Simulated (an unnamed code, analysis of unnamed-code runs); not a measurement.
# V_H in MgH2 (P4_2/mnm), charge 0, part 2 of 2

Wanted: the geometry of V_H at charge 0 in MgH2 (P4_2/mnm), and the states that it brings. We take a cell of 72 host atoms with 1 H taken out.

unnamed code; plane-wave PAW DFT, PBE; relaxation and single points of a defect supercell.

So far: Set-up; Geometry, PBE.

## 3. Levels and charges at this geometry

Level of this step: plane-wave PAW DFT, PBE; single point of a neutral defect supercell on the structure relaxed with PBE (unnamed code).

This run also reports how far each state near the gap is spread, and the spin density at the nuclei.

q0_M1.point/input.yaml reads:

```yaml
crystal:
  checkpoint: "../q0_M1.relax_smeared.run"
  host: checkpoint
basis:
  ecutwfc: 420
  xc_grid: 2
hamiltonian:
  xc: pbe
kpoints:
  mp_grid: { grid: [1, 1, 1] }
magnetization:
  spin_polarized: true
  initial_magnetization: 1
  spin_locking: { lock_magnetization: hard }
scf:
  occupations: { method: fermi_dirac, width: 0.01 }
  max_iter: 60
output:
  forces: true
  eigenvalues: true
  charged_corrections:
    epsilon: [4.16, 4.16, 4.21]
    static_epsilon: [11.89, 11.89, 8.5]
    defect_position: [0.402172, 0.597828, 0.5]
  eigenstates: { localisation: true }
  populations: true
  efg: {}
  band_densities: [{ bands: [v1, v1] }, { bands: [c1, c1] }]
  write_density: true
  write_potential: true
  volumetric_format: npy
checkpoint:
  read: "../q0_M1.relax_smeared.run"
  write: "../q0_M1.point.run"
  compress: false
  write_wavefunctions: false
  write_every: 100000
```

Launch:

```
$ dft run input.yaml --threads 4 --pin off --max-ram 7536MiB --backend cpu --events-out ev --progress --plain --runs-dir out
```

Numbers of over 12 decimals in the logs are rounded to 6 here.

Output:

```text
[...]
crystal.checkpoint: the structure is that of <dir>, a `relax` run, at its step 5: its result, under pbe at a charge of 0 e; 71 atoms read, 0 with a starting moment; crystal.structure_sha256 for this input is
[...]
Crystal: 71 atoms, lattice volume = 737.467 Å³
Basis set: ecut = 420 eV, 14371 PW (Γ), exchange–correlation on 128×128×128 points (8 copies of the dense FFT grid, shifted against one another)
Bands: 215, of which v1, the nominal top of the filled ones, is band 144 counted from 1 (143 counted from 0)
Symmetry: 1 space group operations
[...]
k-points: 1
[...]
Starting moments: Σ|m| = 1 μB on 71 of 71 sites; this step starts from the density that it was given
[...]
SCF iter   1: F=—  HF=-46927.946658 eV  |F-HF|=—  |Δ(HF+E_count)|=         —  Δρ=5.27e-7 (↑4.88e-7 ↓5.27e-7)  dr2=6.87e-9  dr2_m=1.09e-10  M=1.000 μB ∫|m|=1.066 μB  β_m=0.30  ethr=7.59e-12  ⟨swp⟩=5.0  Hψ=1055  notcnv=0
[...]
SCF iter   2: F=-46927.946658 eV  HF=-46927.946658 eV  |F-HF|=4.60e-9  |Δ(HF+E_count)|=   3.04e-9  Δρ=3.93e-7 (↑3.65e-7 ↓3.93e-7)  dr2=4.09e-9  dr2_m=6.31e-11  M=1.000 μB ∫|m|=1.066 μB  ethr=2.40e-12  ⟨swp⟩=5.5  Hψ=1395  notcnv=0
SCF 1 converged in 2 iterations: F = -46927.946658 eV  dr2 = 4.09e-9
[...]
SCF converged after 2 iterations
Magnetization: 1.0000 μB (144.0000 up, 143.0000 down)
Absolute magnetization: 1.0653 μB (∫|ρ↑−ρ↓|, with the PAW one-centre terms)
[...]
Per-site moments (μB) at R_I (Å): [(0.00093357, 0.802343), (0.000395892, 0.801301), (0.00205691, 0.804407), [... 68 left out ...]
Free energy (F): -46927.946658 eV
[...]
Internal energy: -46927.946658 eV  (E = F + TS)
E sigma→0 (E₀):  -46927.946658 eV
Fermi energy:    4.752531 (↑ 5.339196, ↓ 3.396658) eV
[...]
--- Forces (eV/Å), atoms counted from 1 ---
  atom   1  Mg     0.00087586     0.00059109     0.00068006
  atom   2  Mg     0.00013118     0.00002524     0.00028726
  [... 22 atoms left out ...]
  atom  25  Mg     0.00229894    -0.00243252    -0.00039392
  [... 1 atom left out ...]
  atom  27  H     -0.00003387     0.00110538    -0.00083208
  atom  28  H     -0.00131285    -0.00001896    -0.00078377
  [... 3 atoms left out ...]
  atom  32  H     -0.00051506     0.00115364     0.00032047
  [... 1 atom left out ...]
  atom  34  H     -0.00079772     0.00047977     0.00039987
  [... 12 atoms left out ...]
  atom  47  H      0.00185622    -0.00220677     0.00019305
  [... 13 atoms left out ...]
  atom  61  Mg    -0.00132246     0.00153829     0.00237101
  [... 2 atoms left out ...]
  atom  64  H      0.00162876     0.00044978    -0.00047523
  [... 2 atoms left out ...]
  atom  67  Mg    -0.00118159     0.00075124    -0.00234090
  [... 2 atoms left out ...]
  atom  70  H      0.00125885     0.00040618     0.00114714
  [... 1 atom left out ...]
  max |Σ_I F_I| component: 7.20e-6 eV/Å
--- PAW observables at the nuclei: V_zz in 10²¹ V/m², potentials from the cell's mean, atoms counted from 1 ---
  [... 48 lines on atoms farther from the defect left out ...]
  atom  25  Mg V_zz =    -0.903773   η = 0.4990   by run symmetry: allowed
            electrostatic potential = -1097.029525 V   contact ρ = 7797.307958 e/Å³   contact ρ_s (e/Å³): all electrons +0.658437, valence +0.651401
  [... 2 lines on atoms farther from the defect left out ...]
  atom  27  H  V_zz =    -0.526373   η = 0.6074   by run symmetry: allowed
[...]
atom  28  H  V_zz =    -0.526390   η = 0.6070   by run symmetry: allowed
[...]
atom  32  H  V_zz =    -0.526463   η = 0.6074   by run symmetry: allowed
[...]
atom  34  H  V_zz =    -0.526344   η = 0.6079   by run symmetry: allowed
[...]
atom  47  H  V_zz =    -0.497365   η = 0.3739   by run symmetry: allowed
[...]
atom  61  Mg V_zz =    +0.865456   η = 0.3547   by run symmetry: allowed
[...]
atom  64  H  V_zz =    -0.518156   η = 0.5981   by run symmetry: allowed
[...]
atom  67  Mg V_zz =    +0.864068   η = 0.3560   by run symmetry: allowed
[...]
atom  70  H  V_zz =    -0.518173   η = 0.5979   by run symmetry: allowed
[...]
--- Band table (eV) ---
[...]
--- Löwdin populations: 71 sites ---
  site symbol       q [e]    m [muB]
     0     Mg      8.5513     0.0033
     1     Mg      8.5492     0.0003
  [... 22 atoms left out ...]
    24     Mg      8.6735     0.1452
  [... 1 atom left out ...]
    26      H      1.6852     0.0111
    27      H      1.6852     0.0111
  [... 3 atoms left out ...]
    31      H      1.6852     0.0111
  [... 1 atom left out ...]
    33      H      1.6852     0.0111
  [... 12 atoms left out ...]
    46      H      1.6823     0.0402
  [... 13 atoms left out ...]
    60     Mg      8.6814     0.1423
  [... 2 atoms left out ...]
    63      H      1.6849     0.0114
  [... 2 atoms left out ...]
    66     Mg      8.6816     0.1426
  [... 2 atoms left out ...]
    69      H      1.6849     0.0114
  [... 1 atom left out ...]
  spilling = 0.007067 (of n_electrons = 287.000000)
--- Band densities, each state counted as filled ---
  window                                       electrons  max residual (eV)  cut levels
  bands: [v1, v1]                    1.000000 + 1.000000             1.1e-4           0
  bands: [c1, c1]                    1.000000 + 1.000000             1.5e-5           0
```

It took 12 s on 4 threads of Arm Neoverse V1, shared host; peak memory 1.1 GiB; 47 s of CPU time.

States next to the filling edge at the first k-point, on the run's own zero (eigenstates.tsv). The participation number counts the atoms that a state is spread over, of 71; bands count from 0.

| spin | band | energy (eV) | occupation | participation | largest share on | share |
| --- | --- | --- | --- | --- | --- | --- |
| down | 137 | 1.411 | 1.00 | 17.3 | H32 | 0.07 |
| down | 138 | 1.413 | 1.00 | 18.0 | H47 | 0.11 |
| down | 139 | 1.413 | 1.00 | 18.1 | H12 | 0.12 |
| down | 140 | 1.414 | 1.00 | 17.2 | H17 | 0.08 |
| down | 141 | 1.418 | 1.00 | 17.0 | H10 | 0.15 |
| down | 142 | 1.418 | 1.00 | 17.3 | H6 | 0.11 |
| down | 143 | 5.360 | 0.00 | 16.4 | Mg67 | 0.13 |
| down | 144 | 6.567 | 0.00 | 58.6 | H47 | 0.02 |
| down | 145 | 6.873 | 0.00 | 57.4 | Mg2 | 0.03 |
| down | 146 | 6.947 | 0.00 | 43.8 | Mg31 | 0.05 |
| down | 147 | 6.952 | 0.00 | 42.0 | Mg7 | 0.07 |
| up | 138 | 1.397 | 1.00 | 17.5 | H50 | 0.09 |
| up | 139 | 1.398 | 1.00 | 17.5 | H39 | 0.08 |
| up | 140 | 1.404 | 1.00 | 15.4 | H38 | 0.12 |
| up | 141 | 1.405 | 1.00 | 18.6 | H65 | 0.11 |
| up | 142 | 1.412 | 1.00 | 17.2 | H6 | 0.09 |
| up | 143 | 4.145 | 1.00 | 11.4 | Mg25 | 0.16 |
| up | 144 | 6.534 | 0.00 | 59.0 | H9 | 0.02 |
| up | 145 | 6.852 | 0.00 | 63.8 | Mg55 | 0.02 |
| up | 146 | 6.934 | 0.00 | 47.6 | Mg61 | 0.05 |
| up | 147 | 6.936 | 0.00 | 50.4 | Mg25 | 0.05 |
| up | 148 | 6.956 | 0.00 | 45.1 | Mg26 | 0.04 |

Under PBE at the zone centre alone, the highest filled state is spin up, spread over 11 of 71 atoms, and the lowest empty one, 1.22 eV above it, is spin down, spread over 16 of 71 atoms.

Löwdin populations of the atoms near the centre, and their excess over far atoms of the same element, which can also hold differences between inequivalent host sites (the log counts sites from 0):

| atom | distance from the centre (Å) | electrons | excess |
| --- | --- | --- | --- |
| Mg25 | 1.94 | 8.674 | 0.122 |
| Mg67 | 1.98 | 8.682 | 0.130 |
| Mg61 | 1.98 | 8.681 | 0.130 |
| H47 | 2.48 | 1.682 | -0.006 |
| H32 | 2.74 | 1.685 | -0.004 |
| H27 | 2.74 | 1.685 | -0.004 |
| H28 | 2.74 | 1.685 | -0.004 |
| H34 | 2.75 | 1.685 | -0.004 |

The atoms' spheres hold 0.19 of the 1 μB, none over 0.03 μB.

Contact couplings A = (2/3) μ0 ge μB gN μN ρs / (2S h), for each element's most abundant magnetic isotope:

| atom | isotope | distance from the centre (Å) | contact spin density (e/Å³) | A (MHz) |
| --- | --- | --- | --- | --- |
| H47 | 1H | 2.48 | 0.0566 | 37.5 |
| Mg67 | 25Mg | 1.98 | 0.797 | -32.3 |
| Mg61 | 25Mg | 1.98 | 0.795 | -32.3 |
| Mg25 | 25Mg | 1.94 | 0.658 | -26.7 |
| H28 | 1H | 2.74 | 0.0238 | 15.7 |
| H32 | 1H | 2.74 | 0.0237 | 15.7 |
| H27 | 1H | 2.74 | 0.0237 | 15.7 |
| H34 | 1H | 2.75 | 0.0237 | 15.7 |
| H15 | 1H | 2.76 | 0.0228 | 15.1 |
| H9 | 1H | 2.76 | 0.0228 | 15.1 |

Spin density in the ab plane at fractional z = 0.500, through the centre, with atoms of Mg and H within 0.45 Å of it.

Ten even steps from '_' (-0.003 e/Å³) to '@' (0.084 e/Å³), each cell a mean:
```
__________________________________________________
__________________________________________________
__________________________________________________
__________________________________________________
__________________....____________________________
____________..__..::::....________________________
______________..--====--::..______________________
____________..--**####++==::..____________________
__________..::++##@@@@##++--..____________________
__________..::++##@@@@@@##==::______________....__
__________..::==**%%@@@@##==..____________________
____________..::==**####++::______________________
______________..::--====::________________________
________________........______::....______________
____________________________::==::..______________
____________________________..::::..______________
______________________________......______________
__________________________________________________
__________________________________________________
__________________________________________________
__________________________________________________
__________________....______________________..____
__________________________________________________
__________________________________________________
```
Columns run along a (9.0 Å), rows up along b (9.0 Å). Atoms in or near the plane, at fractional coordinates: Mg at (0.25, 0.25), H at (0.40, 0.10), H at (0.10, 0.40), Mg at (0.25, 0.75), H at (0.10, 0.90), Mg at (0.75, 0.25), H at (0.90, 0.10), H at (0.60, 0.40), Mg at (0.75, 0.75), H at (0.90, 0.60), H at (0.60, 0.90).

Electrostatic potential energy in the ab plane at fractional z = 0.500, through the centre, with atoms of Mg and H within 0.45 Å of it. With pseudopotentials it is smooth inside the atoms' cores, unlike the true potential.

Ten even steps from '_' (-53 eV) to '@' (7 eV), each cell a mean:
```
@@@@@@@@@@@@@@@@@@@@@@@@@@@@@@@@@@@@@@@@@@@@@@@@@@
@@%%==**@@@@@@@@@@@@@@@@@@@@++==%%@@@@@@@@@@@@@@@@
@@%%--++@@@@@@@@@@@@@@@@@@@@++--%%@@@@@@@@@@@@@@@@
@@@@%%%%%%%%####%%@@@@@@@@@@@@%%%%%%####%%@@@@@@@@
@@@@@@@@##--..--##%%@@@@@@@@@@@@%%++::::++%%@@@@@@
@@@@@@%%**______++%%@@@@@@@@@@@@##--____--##@@@@@@
@@@@@@%%**..__..**%%@@@@@@@@@@@@%%==____==%%@@@@@@
@@@@@@@@%%**==**%%@@@@@@@@@@@@@@%%##++++##%%@@@@@@
@@@@@@@@@@%%%%%%@@@@@@@@@@@@@@@@@@%%%%%%%%%%**##@@
@@@@@@@@@@@@@@@@@@@@@@@@@@@@@@@@@@@@@@@@@@%%::==@@
@@@@@@@@@@@@@@@@@@@@@@@@@@@@@@@@@@@@@@@@@@@@##%%@@
@@@@@@@@@@@@@@@@@@@@@@@@@@@@@@@@@@@@@@@@@@@@@@@@@@
@@@@@@@@@@@@@@@@@@@@@@@@@@@@@@@@@@@@@@@@@@@@@@@@@@
@@%%==**@@@@@@@@@@@@@@@@@@@@++==%%@@@@@@@@@@@@@@@@
@@##--++@@@@@@@@@@@@@@@@@@@@++--%%@@@@@@@@@@@@@@@@
@@@@%%%%%%######%%@@@@@@@@@@@@%%%%%%####%%@@@@@@@@
@@@@@@@@##--..--##%%@@@@@@@@@@@@%%**::::++%%@@@@@@
@@@@@@%%**______++%%@@@@@@@@@@@@##--____::##@@@@@@
@@@@@@%%**..__..**%%@@@@@@@@@@@@%%==____==%%@@@@@@
@@@@@@@@%%**++**%%@@@@@@@@@@@@@@%%##++++##%%@@@@@@
@@@@@@@@@@%%%%%%@@##**%%@@@@@@@@@@%%%%%%%%%%**##@@
@@@@@@@@@@@@@@@@@@++..##@@@@@@@@@@@@@@@@@@%%::==@@
@@@@@@@@@@@@@@@@@@%%##@@@@@@@@@@@@@@@@@@@@@@##%%@@
@@@@@@@@@@@@@@@@@@@@@@@@@@@@@@@@@@@@@@@@@@@@@@@@@@
```
Columns run along a (9.0 Å; values clipped at the 3rd and 97th percentile), rows up along b (9.0 Å). Atoms in or near the plane, at fractional coordinates: Mg at (0.25, 0.25), H at (0.40, 0.10), H at (0.10, 0.40), Mg at (0.25, 0.75), H at (0.10, 0.90), Mg at (0.75, 0.25), H at (0.90, 0.10), H at (0.60, 0.40), Mg at (0.75, 0.75), H at (0.90, 0.60), H at (0.60, 0.90).

Valence density in the ab plane at fractional z = 0.500, through the centre, with atoms of Mg and H within 0.45 Å of it. It is the smooth field of the valence electrons, not physical close to the nuclei.

Values in e/Å³, 13 rows by 16 columns, each cell a mean:
```
 0  1  0  0  0  0  0  0  0  1  0  0  0  0  0  0
 0  1  1  0  0  0  0  0  0  1  1  0  0  0  0  0
 0  0  0  4  8  0  0  0  0  0  0  5  7  0  0  0
 0  0  0  7 12  1  0  0  0  0  0  7 12  1  0  0
 0  0  0  0  0  0  0  0  0  0  0  0  0  0  1  0
 0  0  0  0  0  0  0  0  0  0  0  0  0  0  1  0
 0  0  0  0  0  0  0  0  0  0  0  0  0  0  0  0
 0  1  1  0  0  0  0  0  0  1  1  0  0  0  0  0
 0  0  0  1  1  0  0  0  0  0  0  1  1  0  0  0
 0  0  0  9 16  1  0  0  0  0  0  9 16  1  0  0
 0  0  0  2  3  0  0  0  0  0  0  2  3  0  0  0
 0  0  0  0  0  0  1  1  0  0  0  0  0  0  1  1
 0  0  0  0  0  0  0  0  0  0  0  0  0  0  0  0
```
Columns run along a (9.0 Å), rows up along b (9.0 Å). Atoms in or near the plane, at fractional coordinates: Mg at (0.25, 0.25), H at (0.40, 0.10), H at (0.10, 0.40), Mg at (0.25, 0.75), H at (0.10, 0.90), Mg at (0.75, 0.25), H at (0.90, 0.10), H at (0.60, 0.40), Mg at (0.75, 0.75), H at (0.90, 0.60), H at (0.60, 0.90).

From the caveats of place-levels on the PBE run of this state at the zone centre alone, each cut to its opening words:

- charge 0 (1 μB): its only k-point is the zone centre, where a defect's energies can be off by tenths of an eV or more
- charge 0 (1 μB): flagged: stability check not made

## 4. Results

- charge: 0
- total moment: 1.00 μB, locked in the input
- energy gained in the first finished relaxation of this state as set up: 0.44 eV, from the randomly displaced start
- largest displacement from the ideal sites: 0.02 Å
- atoms nearest to the centre: Mg 1.94, Mg 1.98, Mg 1.98, H 2.48, H 2.74, H 2.74, H 2.74, H 2.75, H 2.76, H 2.76, H 2.76, H 2.76 Å
- highest filled state at the first k-point: spin up, spread over 11 of 71 atoms
- lowest empty state at the first k-point: 1.22 eV above it, spin down, spread over 16 of 71 atoms
- largest contact hyperfine coupling: 38 MHz (1H, H47)

In words: At charge 0 the cell relaxes by 0.44 eV from its start (a figure that depends in part on that start) in its first finished relaxation; after the last one (PBE) atoms stand up to 0.02 Å from the ideal sites; at the first k-point the highest filled state is spread over 11 of 71 atoms and the lowest empty one lies 1.22 eV above it. place-levels (PBE) holds charge 0 at 1 μB. The energy fell by 0.437 eV from the randomly displaced start; against the sites as typed, H47 ends farthest off, by 0.02 Å, once the mean shift is taken out. Limits: sampling at the zone centre alone can move energies of charged and open-shell states by tenths of an eV or more in cells of this size; PBE makes the gap too small and tends to spread out bound carriers.

[Logs are printed without paths, hosts, clocks, repeated set-up lines and the standing remarks that a program may print on its own settings, such as how far it seeks lower states.]

[Hosts, paths, dates, database ids (printed as entryN), source tags and the programs' standing remarks are cut or masked in the printed files.]

[A defect's name tells the site on which it was built; relaxed atoms can leave that site.]

[For some hosts the program warned that the k-mesh of the response run may be too coarse for force constants and the static dielectric constant; such warnings are not shown here.]
